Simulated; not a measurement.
## Li_Zn (+1) in a 72-atom cell of ZnO (P6_3mc)

How does the lattice of ZnO (P6_3mc) respond to Li_Zn at charge +1, and which states lie at the filling edge? The model is a cell of 72 host atoms with 1 Zn taken out and 1 Li put in.

Program: an electronic-structure code. Level of theory: plane-wave PAW DFT, r2SCAN; relaxation and single points of a defect supercell at fixed charge in a uniform background. Results are calculated unless marked as measured.

### Step 1. The structure

The cell holds 72 atoms: 35 Zn, 36 O and 1 Li. Cell: a = 9.705 Å, b = 9.705 Å, c = 10.424 Å, α = 90.0°, β = 90.0°, γ = 120.0°. It derives from ZnO (space group P6_3mc). Nearest the centre at fractional (0.444, 0.556, 0.500): Li38 at 0.00 Å, O11 at 1.97 Å, O43 at 1.97 Å, O35 at 1.97 Å, O40 at 1.98 Å, Zn9 at 3.21 Å, Zn41 at 3.21 Å, Zn13 at 3.21 Å. The cell carries charge +1.

Screening for the image-charge correction: ε∞ = (5.30, 5.30, 5.34), ε0 = (10.07, 10.07, 10.93), from a response run on this crystal (DFPT, PBEsol) at that run's own cell.

The cell's shortest repeat is 9.7 Å.

### Step 2. Relaxation, r2SCAN

Each atom starts 0.05 Å or so off its site in a random direction: a symmetric start keeps its symmetry, and would miss off-centre moves and Jahn–Teller distortions. Forces are taken at one point at (¼, ¼, ¼). The cell holds 1 electron fewer than the neutral one, with a uniform background that keeps it neutral on the whole.

Input file qp1.relax/input.yaml:

```yaml
crystal:
  lattice:
    - [9.70468648, 0.0, 0.0]
    - [-4.85234324, 8.40450503, 0.0]
    - [0.0, 0.0, 10.424417]
  atoms:
    - { symbol: Zn, position: [0.22222222, 0.11111111, 0.25020876] }
    - { symbol: Zn, position: [0.11111111, 0.22222222, 0.00020876] }
    - { symbol: O, position: [0.22222222, 0.11111111, 0.43994624] }
    - { symbol: O, position: [0.11111111, 0.22222222, 0.18994624] }
    - { symbol: Zn, position: [0.22222222, 0.11111111, 0.75020876] }
    - { symbol: Zn, position: [0.11111111, 0.22222222, 0.50020876] }
    - { symbol: O, position: [0.22222222, 0.11111111, 0.93994624] }
    - { symbol: O, position: [0.11111111, 0.22222222, 0.68994624] }
    - { symbol: Zn, position: [0.22222222, 0.44444444, 0.25020876] }
    - { symbol: Zn, position: [0.11111111, 0.55555556, 0.00020876] }
    - { symbol: O, position: [0.22222222, 0.44444444, 0.43994624] }
    - { symbol: O, position: [0.11111111, 0.55555556, 0.18994624] }
    - { symbol: Zn, position: [0.22222222, 0.44444444, 0.75020876] }
    - { symbol: Zn, position: [0.11111111, 0.55555556, 0.50020876] }
    - { symbol: O, position: [0.22222222, 0.44444444, 0.93994624] }
    - { symbol: O, position: [0.11111111, 0.55555556, 0.68994624] }
    - { symbol: Zn, position: [0.22222222, 0.77777778, 0.25020876] }
    - { symbol: Zn, position: [0.11111111, 0.88888889, 0.00020876] }
    - { symbol: O, position: [0.22222222, 0.77777778, 0.43994624] }
    - { symbol: O, position: [0.11111111, 0.88888889, 0.18994624] }
    - { symbol: Zn, position: [0.22222222, 0.77777778, 0.75020876] }
    - { symbol: Zn, position: [0.11111111, 0.88888889, 0.50020876] }
    - { symbol: O, position: [0.22222222, 0.77777778, 0.93994624] }
    - { symbol: O, position: [0.11111111, 0.88888889, 0.68994624] }
    - { symbol: Zn, position: [0.55555556, 0.11111111, 0.25020876] }
    - { symbol: Zn, position: [0.44444444, 0.22222222, 0.00020876] }
    - { symbol: O, position: [0.55555556, 0.11111111, 0.43994624] }
    - { symbol: O, position: [0.44444444, 0.22222222, 0.18994624] }
    - { symbol: Zn, position: [0.55555556, 0.11111111, 0.75020876] }
    - { symbol: Zn, position: [0.44444444, 0.22222222, 0.50020876] }
    - { symbol: O, position: [0.55555556, 0.11111111, 0.93994624] }
    - { symbol: O, position: [0.44444444, 0.22222222, 0.68994624] }
    - { symbol: Zn, position: [0.55555556, 0.44444444, 0.25020876] }
    - { symbol: Zn, position: [0.44444444, 0.55555556, 0.00020876] }
    - { symbol: O, position: [0.55555556, 0.44444444, 0.43994624] }
    - { symbol: O, position: [0.44444444, 0.55555556, 0.18994624] }
    - { symbol: Zn, position: [0.55555556, 0.44444444, 0.75020876] }
    - { symbol: Li, position: [0.44444444, 0.55555556, 0.50020876] }
    - { symbol: O, position: [0.55555556, 0.44444444, 0.93994624] }
    - { symbol: O, position: [0.44444444, 0.55555556, 0.68994624] }
    - { symbol: Zn, position: [0.55555556, 0.77777778, 0.25020876] }
    - { symbol: Zn, position: [0.44444444, 0.88888889, 0.00020876] }
    - { symbol: O, position: [0.55555556, 0.77777778, 0.43994624] }
    - { symbol: O, position: [0.44444444, 0.88888889, 0.18994624] }
    - { symbol: Zn, position: [0.55555556, 0.77777778, 0.75020876] }
    - { symbol: Zn, position: [0.44444444, 0.88888889, 0.50020876] }
    - { symbol: O, position: [0.55555556, 0.77777778, 0.93994624] }
    - { symbol: O, position: [0.44444444, 0.88888889, 0.68994624] }
    - { symbol: Zn, position: [0.88888889, 0.11111111, 0.25020876] }
    - { symbol: Zn, position: [0.77777778, 0.22222222, 0.00020876] }
    - { symbol: O, position: [0.88888889, 0.11111111, 0.43994624] }
    - { symbol: O, position: [0.77777778, 0.22222222, 0.18994624] }
    - { symbol: Zn, position: [0.88888889, 0.11111111, 0.75020876] }
    - { symbol: Zn, position: [0.77777778, 0.22222222, 0.50020876] }
    - { symbol: O, position: [0.88888889, 0.11111111, 0.93994624] }
    - { symbol: O, position: [0.77777778, 0.22222222, 0.68994624] }
    - { symbol: Zn, position: [0.88888889, 0.44444444, 0.25020876] }
    - { symbol: Zn, position: [0.77777778, 0.55555556, 0.00020876] }
    - { symbol: O, position: [0.88888889, 0.44444444, 0.43994624] }
    - { symbol: O, position: [0.77777778, 0.55555556, 0.18994624] }
    - { symbol: Zn, position: [0.88888889, 0.44444444, 0.75020876] }
    - { symbol: Zn, position: [0.77777778, 0.55555556, 0.50020876] }
    - { symbol: O, position: [0.88888889, 0.44444444, 0.93994624] }
    - { symbol: O, position: [0.77777778, 0.55555556, 0.68994624] }
    - { symbol: Zn, position: [0.88888889, 0.77777778, 0.25020876] }
    - { symbol: Zn, position: [0.77777778, 0.88888889, 0.00020876] }
    - { symbol: O, position: [0.88888889, 0.77777778, 0.43994624] }
    - { symbol: O, position: [0.77777778, 0.88888889, 0.18994624] }
    - { symbol: Zn, position: [0.88888889, 0.77777778, 0.75020876] }
    - { symbol: Zn, position: [0.77777778, 0.88888889, 0.50020876] }
    - { symbol: O, position: [0.88888889, 0.77777778, 0.93994624] }
    - { symbol: O, position: [0.77777778, 0.88888889, 0.68994624] }
  host:
    repeats: [3, 3, 2]
    atoms:
      - { symbol: Zn, position: [0.66666667, 0.33333333, 0.50041752] }
      - { symbol: Zn, position: [0.33333333, 0.66666667, 0.00041752] }
      - { symbol: O, position: [0.66666667, 0.33333333, 0.87989248] }
      - { symbol: O, position: [0.33333333, 0.66666667, 0.37989248] }
total_charge: 1
basis:
  ecutwfc: 500
  xc_grid: 2
hamiltonian:
  xc: r2scan
  pseudopotentials: { kind: paw, paw: { folder: soft_1 } }
kpoints:
  mp_grid: { grid: [1, 1, 1], shift: [0.25, 0.25, 0.25] }
scf:
  occupations: { method: fixed }
  max_iter: 100
output:
  forces: true
  charged_corrections:
    epsilon: [5.3, 5.3, 5.34]
    static_epsilon: [10.07, 10.07, 10.93]
    defect_position: [0.444444, 0.555556, 0.500209]
relax:
  f_tol: 0.02
  max_steps: 80
  random_displacement: { amplitude: 0.05, seed: 7184 }
checkpoint:
  write: "../qp1.relax.run"
  compress: false
  write_wavefunctions: true
  write_every: 100000
```

The run is started by

```sh
> dft run input.yaml --threads 4 --pin off --max-ram 15073MiB --backend cpu --events-out ev --progress --plain --runs-dir out
```

Numbers of over 12 decimals in the logs are rounded to 6 here.

The program printed:

```text
[... repeated set-up lines and file paths are left out, and long positions are rounded to six places ...]
Engine: dft, aarch64-unknown-linux-gnu
Pseudopotentials: kind: paw
Pseudopotential: Zn, paw, valence charge 12, recommended cutoff 500 eV (meta_gga), soft_1/Zn.paw
Pseudopotential: O, paw, valence charge 6, recommended cutoff 500 eV (meta_gga), soft_1/O.paw
Pseudopotential: Li, paw, valence charge 3, recommended cutoff 500 eV (meta_gga), soft_1/Li.paw
Functional definition: r2SCAN
  parameter k0 = 0.174
  parameter k1 = 0.065
  parameter a1 = 4.9479
  exchange = r2scan_x(k0 = k0, k1 = k1, a1 = a1)
  correlation = r2scan_c
Crystal: 72 atoms, lattice volume = 850.248 Å³
Basis set: ecut = 500 eV, 21561 PW (Γ), exchange–correlation on 144×144×160 points (8 copies of the dense FFT grid, shifted against one another)
Bands: 391, of which v1, the nominal top of the filled ones, is band 319 counted from 1 (318 counted from 0)
Symmetry: 1 space group operations
k-points: 1
Non-local potential: Zn, projectors of the file, l = 0: 2, l = 1: 2, l = 2: 3, l = 3: 1
Non-local potential: O, projectors of the file, l = 0: 2, l = 1: 2, l = 2: 1
Non-local potential: Li, projectors of the file, l = 0: 3, l = 1: 2, l = 2: 1
PAW form: soft (Blöchl's): semilocal exchange-correlation on the pseudo side does not see the compensation charge
PAW frozen core: Zn, regenerated for the run's functional (the file was generated under x = pbe(κ = 0.804, μ = 0.219515), c = pbe(β = 0.066725))
PAW frozen core: O, regenerated for the run's functional (the file was generated under x = pbe(κ = 0.804, μ = 0.219515), c = pbe(β = 0.066725))
PAW one-centre angular grid: Zn, 590 points (default); XC on 160 Gauss nodes
PAW one-centre angular grid: O, 302 points (default); XC on 160 Gauss nodes
PAW one-centre angular grid: Li, 302 points (default); XC on 295 of its mesh's 2161 points in the sphere
Initial density: superposition of atomic densities (chi_scale 0.1, normalization cell, long waves kept (reshape's long-wave potential 0.25 eV rms))
Initial wavefunctions: pseudopotential atomic-orbital guess
Functional: x = r2scan, c = r2scan; τ floored in thin density (d = 2e-4 eV/Å³)
SCF iter   1: F=—  HF=-137122.910752 eV  |F-HF|=—  |Δ(HF+E_count)|=         —  Δρ=1.31e-1  dr2=7.71e1  dr2_τ=1.46e0  ethr=3.10e-3  ⟨swp⟩=4.0  Hψ=1421  notcnv=0  defer=70
preconditioner: auto → Resta (q_TF=auto, 2.601 Å⁻¹)  ε∞=5.6  [insulator: Δε(μ)=0.072 eV  Ē_g=14.927 eV  n_scr=242 (ndim 8)  ℏωp=32.1 eV  f_vac=0.000  ε∞_Penn≈5.6]
SCF iter   2: F=—  HF=-137102.715973 eV  |F-HF|=—  |Δ(HF+E_count)|=    2.02e1  Δρ=3.09e-2  dr2=7.32e0  dr2_τ=3.74e-1  ethr=3.10e-3  ⟨swp⟩=3.0  Hψ=717  notcnv=0  defer=70
SCF iter   3: F=—  HF=-137101.728425 eV  |F-HF|=—  |Δ(HF+E_count)|=   9.88e-1  Δρ=2.31e-2  dr2=3.97e0  dr2_τ=1.12e-1  ethr=1.15e-3  ⟨swp⟩=2.0  Hψ=715  notcnv=0  defer=70
SCF iter   4: F=—  HF=-137102.022441 eV  |F-HF|=—  |Δ(HF+E_count)|=   2.94e-1  Δρ=1.72e-2  dr2=3.22e0  dr2_τ=1.62e-1  ethr=6.23e-4  ⟨swp⟩=3.0  Hψ=616  notcnv=0  defer=70
SCF iter   5: F=—  HF=-137101.872563 eV  |F-HF|=—  |Δ(HF+E_count)|=   1.50e-1  Δρ=8.45e-3  dr2=4.91e-1  dr2_τ=1.98e-2  ethr=5.05e-4  ⟨swp⟩=2.0  Hψ=428  notcnv=0  defer=70
SCF iter   6: F=—  HF=-137102.057343 eV  |F-HF|=—  |Δ(HF+E_count)|=   1.85e-1  Δρ=8.16e-3  dr2=6.31e-1  dr2_τ=3.91e-2  ethr=7.70e-5  ⟨swp⟩=3.0  Hψ=621  notcnv=0  defer=70
SCF iter   7: F=—  HF=-137101.966791 eV  |F-HF|=—  |Δ(HF+E_count)|=   9.06e-2  Δρ=1.93e-3  dr2=2.98e-2  dr2_τ=1.16e-3  ethr=7.70e-5  ⟨swp⟩=2.0  Hψ=616  notcnv=0  defer=70
SCF iter   8: F=—  HF=-137101.966666 eV  |F-HF|=—  |Δ(HF+E_count)|=   1.25e-4  Δρ=1.25e-3  dr2=1.35e-2  dr2_τ=7.07e-4  ethr=4.67e-6  ⟨swp⟩=3.0  Hψ=745  notcnv=0  defer=70
SCF iter   9: F=—  HF=-137101.967715 eV  |F-HF|=—  |Δ(HF+E_count)|=   1.05e-3  Δρ=5.90e-4  dr2=3.21e-3  dr2_τ=1.83e-4  ethr=2.11e-6  ⟨swp⟩=2.0  Hψ=613  notcnv=0  defer=70
SCF iter  10: F=—  HF=-137101.968444 eV  |F-HF|=—  |Δ(HF+E_count)|=   7.29e-4  Δρ=2.35e-4  dr2=4.85e-4  dr2_τ=3.55e-5  ethr=5.04e-7  ⟨swp⟩=2.0  Hψ=612  notcnv=0  defer=66
SCF iter  11: F=—  HF=-137101.968503 eV  |F-HF|=—  |Δ(HF+E_count)|=   5.88e-5  Δρ=1.19e-4  dr2=1.32e-4  dr2_τ=4.62e-6  ethr=7.61e-8  ⟨swp⟩=2.0  Hψ=645  notcnv=0  defer=67
SCF iter  12: F=—  HF=-137101.968489 eV  |F-HF|=—  |Δ(HF+E_count)|=   1.41e-5  Δρ=6.35e-5  dr2=2.71e-5  dr2_τ=1.88e-6  ethr=2.06e-8  ⟨swp⟩=2.0  Hψ=612  notcnv=0  defer=68
SCF iter  13: F=—  HF=-137101.968493 eV  |F-HF|=—  |Δ(HF+E_count)|=   3.91e-6  Δρ=5.19e-5  dr2=2.32e-5  dr2_τ=1.42e-6  ethr=1.57e-9  ⟨swp⟩=4.0  Hψ=1124  notcnv=0
SCF iter  14: F=-137101.968492 eV  HF=-137101.968492 eV  |F-HF|=1.18e-7  |Δ(HF+E_count)|=   7.42e-7  Δρ=1.06e-5  dr2=9.29e-7  dr2_τ=6.22e-8  ethr=1.57e-9  ⟨swp⟩=2.0  Hψ=1252  notcnv=0
SCF 1 converged in 14 iterations: F = -137101.968492 eV  dr2 = 9.29e-7
  greatest PAW one-centre occupation: 0.999 electrons in one spin orbital (limit 2), on the Li atom at site 37 (counted from 0), in its partial waves of l = 0
relax step   1: F+E_penalty+E_count = -137101.96849211 eV  Δ(F+E_penalty+E_count) = +0.000e0 eV  max|allowed force component| = 9.619e-1 eV/Å  Δτ_max = 0.0000 Å  (14 SCF iters, dr2 threshold 1.00e-5 eV, accepted)
[... the SCF cycles and remarks between the steps are left out from here to the last step ...]
relax step   2: F+E_penalty+E_count = -137102.65664641 eV  Δ(F+E_penalty+E_count) = -6.882e-1 eV  max|allowed force component| = 6.639e-1 eV/Å  Δτ_max = 0.0392 Å  (7 SCF iters, dr2 threshold 5.78e-5 eV, accepted)
relax step   3: F+E_penalty+E_count = -137103.17168782 eV  Δ(F+E_penalty+E_count) = -5.150e-1 eV  max|allowed force component| = 6.179e-2 eV/Å  Δτ_max = 0.0592 Å  (8 SCF iters, dr2 threshold 2.76e-5 eV, accepted)
SCF iter   1: F=—  HF=-137103.171592 eV  |F-HF|=—  |Δ(HF+E_count)|=         —  Δρ=9.58e-4  dr2=4.21e-3  dr2_τ=2.07e-2  ethr=1.37e-5  ⟨swp⟩=5.0  Hψ=882  notcnv=0  defer=70
SCF iter   2: F=—  HF=-137103.175123 eV  |F-HF|=—  |Δ(HF+E_count)|=   3.53e-3  Δρ=5.37e-4  dr2=1.19e-3  dr2_τ=5.96e-5  ethr=6.60e-7  ⟨swp⟩=2.0  Hψ=746  notcnv=0  defer=70
SCF iter   3: F=—  HF=-137103.175133 eV  |F-HF|=—  |Δ(HF+E_count)|=   1.08e-5  Δρ=3.53e-4  dr2=1.25e-3  dr2_τ=5.25e-5  ethr=1.87e-7  ⟨swp⟩=2.0  Hψ=612  notcnv=0  defer=67
SCF iter   4: F=—  HF=-137103.175071 eV  |F-HF|=—  |Δ(HF+E_count)|=   6.22e-5  Δρ=8.46e-5  dr2=5.73e-5  dr2_τ=4.05e-6  ethr=1.87e-7  ⟨swp⟩=3.0  Hψ=612  notcnv=0  defer=65
SCF iter   5: F=—  HF=-137103.175742 eV  |F-HF|=—  |Δ(HF+E_count)|=   6.70e-4  Δρ=4.01e-5  dr2=1.47e-5  dr2_τ=1.08e-6  ethr=8.99e-9  ⟨swp⟩=2.0  Hψ=633  notcnv=0  defer=65
SCF iter   6: F=—  HF=-137103.175742 eV  |F-HF|=—  |Δ(HF+E_count)|=   2.63e-7  Δρ=1.89e-5  dr2=3.73e-6  dr2_τ=1.86e-7  ethr=2.31e-9  ⟨swp⟩=2.0  Hψ=610  notcnv=0  defer=65
SCF iter   7: F=—  HF=-137103.175742 eV  |F-HF|=—  |Δ(HF+E_count)|=   1.42e-7  Δρ=8.37e-6  dr2=9.04e-7  dr2_τ=3.18e-8  ethr=5.85e-10  ⟨swp⟩=2.0  Hψ=610  notcnv=0  defer=65
SCF iter   8: F=—  HF=-137103.175742 eV  |F-HF|=—  |Δ(HF+E_count)|=   7.97e-9  Δρ=4.77e-6  dr2=2.38e-7  dr2_τ=1.03e-8  ethr=1.42e-10  ⟨swp⟩=3.0  Hψ=596  notcnv=0  defer=65
SCF iter   9: F=-137103.175742 eV  HF=-137103.175742 eV  |F-HF|=3.08e-8  |Δ(HF+E_count)|=   1.80e-8  Δρ=2.36e-6  dr2=5.11e-8  dr2_τ=2.24e-9  ethr=1.57e-11  ⟨swp⟩=4.0  Hψ=1313  notcnv=0
SCF 4 converged in 9 iterations: F = -137103.175742 eV  dr2 = 5.11e-8
relax step   4: F+E_penalty+E_count = -137103.17574182 eV  Δ(F+E_penalty+E_count) = -4.054e-3 eV  max|allowed force component| = 1.974e-2 eV/Å  Δτ_max = 0.0073 Å  (9 SCF iters, accepted)
NSCF: frozen V_eff on 1 k-points
the band table was solved once a step of the walk had ended and its energy, with any forces and stress, was formed, with the checks that follow a solve (1518 applications of the Hamiltonian). They found nothing against the state; [...]
iter 1 solved again at ethr=8.04e-12 eV; its pass at ethr=3.10e-3 eV (dr2=5.13e-8 eV) is discarded
SCF iter   1: F=—  HF=-137103.175742 eV  |F-HF|=—  |Δ(HF+E_count)|=         —  Δρ=2.36e-6  dr2=5.11e-8  dr2_τ=2.23e-9  ethr=8.04e-12  ⟨swp⟩=1.0  Hψ=1086  notcnv=0
SCF iter   2: F=-137103.175742 eV  HF=-137103.175742 eV  |F-HF|=1.45e-8  |Δ(HF+E_count)|=   1.75e-9  Δρ=1.41e-6  dr2=2.14e-8  dr2_τ=1.50e-9  ethr=8.01e-12  ⟨swp⟩=3.0  Hψ=999  notcnv=0
SCF 5 converged in 2 iterations: F = -137103.175742 eV  dr2 = 2.14e-8
NSCF: frozen V_eff on 1 k-points
the band table was solved once a step of the walk had ended and its energy, with any forces and stress, was formed, with the checks that follow a solve (1111 applications of the Hamiltonian). They found nothing against the state; [...]
SCF converged after 2 iterations
Free energy (F): -137103.175742 eV
Harris-Foulkes:  -137103.175742 eV  (|F-HF|=1.45e-8)
Internal energy: -137103.175742 eV  (E = F + TS)
E sigma→0 (E₀):  -137103.175742 eV
Fermi energy:    6.409143 eV
--- Per-component energies (eV) ---
  E_band       = 603.387447
  E_kinetic    = 11183.116892
  E_local      = -78947.220193  (includes V_loc(G=0)·N_el)
  E_nonlocal   = 30934.039022
  E_hartree    = 29777.489967
  E_xc         = -4974.208160
  E_vxc        = -5434.749084  (∫ρ·V_xc dr)
  E_paw        = -73088.790548  (= ΣΔE_a)
  E_vpaw       = -17008.318506  (= ΣTr[D̂ρ^β])
  E_aug_tail   = 0.011878  (compensation charges beyond the density's cutoff)
  E_vtau       = 321.527839  (kinetic-family band-sum trace: ∫τ·v_τ [+ j·A + Jᵃ·Aᵃ] dr)
  E_ewald      = -51980.073129
  E_core_change = -7.541471  (= ΣΔE_core)
  E_smearing   = -0.000000  (= −TS)
  E_closure    = 0.000000  (closes the sum)
  E_deformation_potential = 14.044933  (in the stress; not in F)
  Σ components = -137103.175742   (vs F -137103.175742, Δ=0.00e0)
--- Forces (eV/Å), atoms counted from 1 ---
  atom   1  Zn    -0.00656827     0.00591543    -0.01692156
  atom   2  Zn     0.00577520    -0.00020744    -0.00637778
  [... 6 atoms left out ...]
  atom   9  Zn    -0.01208424     0.00619053    -0.01141375
  [... 1 atom left out ...]
  atom  11  O      0.01648682     0.00250941     0.01329956
  [... 1 atom left out ...]
  atom  13  Zn    -0.00377562    -0.00970514     0.00036421
  [... 19 atoms left out ...]
  atom  33  Zn     0.00728110     0.00286157    -0.00386623
  [... 1 atom left out ...]
  atom  35  O      0.01414637    -0.00376219     0.00335030
  [... 2 atoms left out ...]
  atom  38  Li    -0.01092246     0.00688770     0.00914752
  [... 1 atom left out ...]
  atom  40  O      0.00552872     0.00076172    -0.00793586
  atom  41  Zn    -0.00337365     0.00154889    -0.01124781
  [... 1 atom left out ...]
  atom  43  O      0.00365189     0.00035873     0.00426108
  [... 1 atom left out ...]
  atom  45  Zn    -0.00279917     0.00921913     0.00692569
  [... 27 atoms left out ...]
  max |Σ_I F_I| component: 2.03e-2 eV/Å
--- Charged-cell corrections in eV (Makov–Payne, q = +1.000 e, ε = [10.070, 10.070, 10.930]) ---
  F (periodic)     = -137103.175742  (uncorrected; the corrections below are reported, never added to it)
  E_corr1          = +0.209311  (monopole, q²α_M/2ε̄L, of the cell on which ε is isotropic)
  F Makov-Payne    = -137102.966431  (F + E_corr1; no measured alignment; for a localised charge, not one spread in a band: unchecked)
  no potential alignment in this run, which stands beside a crystal: run the host's input off dft write-host-input, and read the two finished runs by dft place-levels (neither reads a slab, a wire or a sheet, whose cell leaves a vacuum)
--- Band table (eV) ---
  k-point 0: bands = ["-36.9847", "-12.3160", "-12.2134", "-12.1603", [... 383 left out ...] "17.4633", "17.6018", "17.6205", "17.6981"]
--- Relaxed structure (4 steps of the walk, 4 accepted, 0 SCFs on fresh bases) ---
  F+E_penalty+E_count = -137103.17574182 eV   max|allowed force component| = 1.974e-2 eV/Å
  atoms:
    - { symbol: Zn, position: [0.222651, 0.111833, 0.250772] }
    - { symbol: Zn, position: [0.111469, 0.223275, 0.000362] }
    [... 6 atoms left out ...]
    - { symbol: Zn, position: [0.224809, 0.445907, 0.253748] }
    [... 1 atom left out ...]
    - { symbol: O, position: [0.220928, 0.444438, 0.439409] }
    [... 1 atom left out ...]
    - { symbol: Zn, position: [0.225917, 0.446329, 0.746885] }
    [... 19 atoms left out ...]
    - { symbol: Zn, position: [0.554125, 0.445735, 0.254091] }
    [... 1 atom left out ...]
    - { symbol: O, position: [0.556867, 0.443147, 0.439799] }
    [... 2 atoms left out ...]
    - { symbol: Li, position: [0.444007, 0.555994, 0.501462] }
    [... 1 atom left out ...]
    - { symbol: O, position: [0.444655, 0.555422, 0.690919] }
    - { symbol: Zn, position: [0.554573, 0.775774, 0.253896] }
    [... 1 atom left out ...]
    - { symbol: O, position: [0.555889, 0.779302, 0.439655] }
    [... 1 atom left out ...]
    - { symbol: Zn, position: [0.554280, 0.774106, 0.746524] }
    [... 27 atoms left out ...]
```

Elapsed: 2.5 min, on 4 threads of Arm Neoverse V2, shared host; peak memory 2.8 GiB.

The steps of the relaxation:

| step | energy less that of the first step (eV) | largest force component (eV/Å) |
| --- | --- | --- |
| 1 | 0.0000 | 0.9619 |
| 2 | -0.6882 | 0.6639 |
| 3 | -1.2032 | 0.0618 |
| 4 | -1.2072 | 0.0197 |

The atoms that moved most (Å, from the sites as typed, ahead of the random displacement, the mean shift of all atoms taken out):

| atom | dx | dy | dz | length |
| --- | --- | --- | --- | --- |
| Zn45 | 0.004 | -0.032 | -0.039 | 0.051 |
| Zn33 | -0.022 | 0.009 | 0.040 | 0.047 |
| Zn13 | 0.025 | 0.014 | -0.035 | 0.045 |
| Zn37 | -0.025 | 0.014 | -0.032 | 0.043 |
| Zn41 | -0.001 | -0.018 | 0.038 | 0.042 |
| Zn9 | 0.016 | 0.011 | 0.037 | 0.042 |
| Zn70 | -0.027 | -0.028 | -0.013 | 0.041 |
| Zn6 | 0.010 | 0.038 | -0.010 | 0.041 |

The largest force component ends at 0.0197 eV/Å, within the tolerance of 0.02 eV/Å. The energy fell by 1.21 eV, counted from the randomly displaced start.

Neighbours of Li38 at the end:

| atom | distance (Å) |
| --- | --- |
| O40 | 1.975 |
| O11 | 1.983 |
| O43 | 1.984 |
| O35 | 2.003 |
| Zn45 | 3.144 |
| Zn13 | 3.147 |
| Zn37 | 3.158 |
| Zn9 | 3.172 |
| Zn41 | 3.174 |
| Zn33 | 3.175 |
| Zn14 | 3.192 |
| Zn6 | 3.195 |
| Zn46 | 3.196 |
| Zn70 | 3.199 |
| Zn62 | 3.214 |
| Zn30 | 3.214 |

(Part 1 of 2 ends here.)

[Logs are printed without paths, hosts, clocks, repeated set-up lines and the standing remarks that a program may print on its own settings, such as how far it seeks lower states.]

[Hosts, paths, dates, database ids (printed as entryN), source tags and the programs' standing remarks are cut or masked in the printed files.]

[A defect's name tells the site on which it was built; relaxed atoms can leave that site.]

[For some hosts the program warned that the k-mesh of the response run may be too coarse for force constants and the static dielectric constant; such warnings are not shown here.]
